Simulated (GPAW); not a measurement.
**Quasiparticle gap of NH4Br (P-43m) in GPAW**

How does a plane-wave GW calculation on NH4Br (P-43m) run from the first input to the gap?

Calculated with GPAW 26.7.0; LDA and many-body steps on it, plane waves.

Most raw output is cut from this account.

## (1) Starting point

It takes space group P-43m (No. 215, cubic). Conventional cell: a = 4.000 Å, b = 4.000 Å, c = 4.000 Å, α = 90.00°, β = 90.00°, γ = 90.00°. H has 1 N at 1.03 Å nearest. Br has 4 H at 2.44 Å nearest. N has 4 H at 1.03 Å nearest. Farther neighbours and most contacts between anions are not listed.

The cell and positions come from the Crystallography Open Database and are kept as given unless a step says otherwise.

## (2) Ground state

This step: GPAW 26.7.0; DFT, LDA, plane waves, PAW.

The ground-state density comes first.

Input file run.py:

```python
import json
import numpy as np
from gpaw.mpi import world
from ase import Atoms
from gpaw import GPAW, PW, FermiDirac

atoms = Atoms(['H', 'H', 'H', 'H', 'Br', 'N'],
    cell=[[4.0000000000, 0.0000000000, 0.0000000000],
      [0.0000000000, 4.0000000000, 0.0000000000],
      [0.0000000000, 0.0000000000, 4.0000000000]],
    scaled_positions=[[0.1480000000, 0.1480000000, 0.1480000000],
      [0.1480000000, 0.8520000000, 0.8520000000],
      [0.8520000000, 0.8520000000, 0.1480000000],
      [0.8520000000, 0.1480000000, 0.8520000000],
      [0.5000000000, 0.5000000000, 0.5000000000],
      [0.0000000000, 0.0000000000, 0.0000000000]],
    pbc=(True, True, True))
calc = GPAW(mode=PW(600),
    xc='LDA',
    kpts={'size': (6, 6, 6), 'gamma': True},
    occupations=FermiDirac(0.001),
    nbands=-9,
    convergence={'density': 1e-6, 'bands': -3},
    maxiter=100,
    txt='gs.txt')
atoms.calc = calc
res = {'energy': atoms.get_potential_energy()}
kpts = calc.get_ibz_k_points()
res['kpts'] = kpts
res['eigenvalues'] = [calc.get_eigenvalues(kpt=k) for k in range(len(kpts))]
res['n_electrons'] = calc.get_number_of_electrons()
calc.write('gs.gpw')

if world.rank == 0:
    with open('result.json', 'w') as f:
        json.dump(res, f, default=lambda x: x.tolist())
```

Run with:

```
mpirun -n 4 gpaw python run.py
```

Wall time 5.2 s (4 MPI ranks of Arm Neoverse V2, shared host); peak memory 0.75 GiB; 20 s of CPU time.

This step gave:

* total energy: -28.46 eV
* gap: 3.937 eV
* k of the valence top: 0.5, 0.5, 0
* k of the conduction bottom: 0, 0, 0
* least direct gap: 4.025 eV

The gap is indirect, with the least direct gap 0.09 eV higher.

## (3) Empty states on the mesh, 4×4×4 mesh, 155 bands

The sums over transitions need many empty states on a uniform mesh; this step solves for them.

Input file run.py:

```python
import json
import numpy as np
from gpaw.mpi import world
from gpaw import GPAW

calc = GPAW('gs.gpw').fixed_density(kpts={'size': (4, 4, 4), 'gamma': True},
    parallel={'domain': 1, 'band': 1},
    txt='nscf.txt')
calc.diagonalize_full_hamiltonian(nbands=155)
calc.write('full.gpw', mode='all')
res = {}
kpts = calc.get_ibz_k_points()
res['kpts'] = kpts
res['eigenvalues'] = [calc.get_eigenvalues(kpt=k) for k in range(len(kpts))]
res['n_electrons'] = calc.get_number_of_electrons()

if world.rank == 0:
    with open('result.json', 'w') as f:
        json.dump(res, f, default=lambda x: x.tolist())
```

Run with:

```
mpirun -n 4 gpaw python run.py
```

Elapsed: 32 s, on 4 MPI ranks; peak memory 2.1 GiB; 2.1 min of CPU time.

This step gave:

* gap: 3.937 eV
* k of the valence top: 0.5, 0.5, 0
* k of the conduction bottom: 0, 0, 0
* least direct gap: 4.025 eV
* k points computed: 10
* lowest point of the top converged band, above the valence top: 94.4635 eV

On this mesh the gap is 3.937 eV.

## (4) Screening and self-energy, 4×4×4 mesh, 145 bands, screening to 100 eV

Now the one-shot GW correction: screening in the RPA, then the self-energy of the levels asked for.

This step: G0W0 on LDA, plane waves, PAW.

Input file run.py:

```python
import json
import numpy as np
from gpaw.mpi import world
from gpaw.response.g0w0 import G0W0

gw = G0W0('full.gpw',
    filename='gw',
    kpts=[0, 7],
    bands=(6, 10),
    ecut=100,
    nbands=145,
    integrate_gamma='WS',
    ppa=True)
gw.calculate()
res = {mode: {k: v for k, v in r.items() if k != 'sigma_eskwn'}
       for mode, r in gw.all_results.items()}

if world.rank == 0:
    with open('result.json', 'w') as f:
        json.dump(res, f, default=lambda x: x.tolist())
```

Run with:

```
mpirun -n 4 gpaw python run.py
```

Run time: 45 s. Hardware: 4 MPI ranks; peak memory 1.3 GiB; 3 min of CPU time.

This step gave:

* G0W0 gap on the points computed: 6.342 eV
* least direct G0W0 gap on the computed points: 6.414 eV
* Z at the valence top: 0.8167
* Z at the conduction bottom: 0.8510
* starting gap on the mesh: 3.937 eV
* k of the valence top: 0.5, 0.5, 0
* k of the conduction bottom: 0, 0, 0

The gap on the mesh goes from 3.94 eV to 6.34 eV, a correction of +2.40 eV.

Limits: finite bands, cutoff and mesh; no spin-orbit coupling; coarse k mesh. v1 is the top filled band, c1 the lowest empty one. Levels before and after the correction, in eV, zero at the valence-band top of each column:

```csv
,conduction bottom,valence top
Kohn-Sham,3.94,0.00
G0W0,6.34,0.00
```

```csv
,level,energy (eV)
Kohn-Sham,Γ v2-v1,-0.087
Kohn-Sham,Γ c1,3.937
Kohn-Sham,Γ c2,6.630
Kohn-Sham,(0.5 0.5 0) v2,-1.075
Kohn-Sham,(0.5 0.5 0) v1,0.000
Kohn-Sham,(0.5 0.5 0) c1,5.423
Kohn-Sham,(0.5 0.5 0) c2,6.338
G0W0,Γ v2-v1,-0.073
G0W0,Γ c1,6.342
G0W0,Γ c2,8.833
G0W0,(0.5 0.5 0) v2,-1.194
G0W0,(0.5 0.5 0) v1,0.000
G0W0,(0.5 0.5 0) c1,7.774
G0W0,(0.5 0.5 0) c2,8.888
```

## (5) Where the time went

Times are wall times on 4 MPI ranks of Arm Neoverse V2, shared host, good to a factor of about two.

```csv
step,time,share,memory (GiB)
ground state,5.2 s,6 %,0.75
empty states on the mesh,32 s,39 %,2.1
screening and self-energy,45 s,54 %,1.3
```

## (6) Outcome

```
LDA gap              : 3.94 eV, indirect
G0W0 gap on the mesh : 6.34 eV
GW settings          : 4×4×4 mesh, 145 bands, screening to 100 eV, Godby-Needs plasmon pole
known limits         : not at the basis limit; no spin-orbit coupling; coarse k mesh
```

G0W0 moves the gap on the mesh from 3.94 eV to 6.34 eV (+2.40 eV), with Z of 0.82 and 0.85 at the edges. Only 2 of the mesh's irreducible points were corrected, so a valley elsewhere could overtake. Bands and cutoff are finite, so the gap is not at the basis limit. The miss can reach some tenths of an eV and take either sign; the mesh is an error of its own. These stock PAW sets were not made for GW; the filled d or f shell of Br lies in the frozen core, which bears on start and correction. In the G0W0 run levels were corrected at 2 k points alone, so a gap called «on the mesh» is the least over those, and an edge elsewhere would be missed. The 4×4×4 mesh is coarse for this cell, which bears on the long-range parts of exchange and screening. The many-body steps are scalar-relativistic: spin-orbit coupling is not in them.

[Paths, hosts, dates, memory and timing lines, banners, echoed tables and standing remarks are left out of the program output.]

[Logs are printed without paths, hosts, clocks, repeated set-up lines and the standing remarks that a program may print on its own settings, such as how far it seeks lower states.]

[Runs of the session that timed out or met a known fault of the program may be left out.]

[Hosts, paths, dates, database ids (printed as entryN), source tags and the programs' standing remarks are cut or masked in the printed files.]
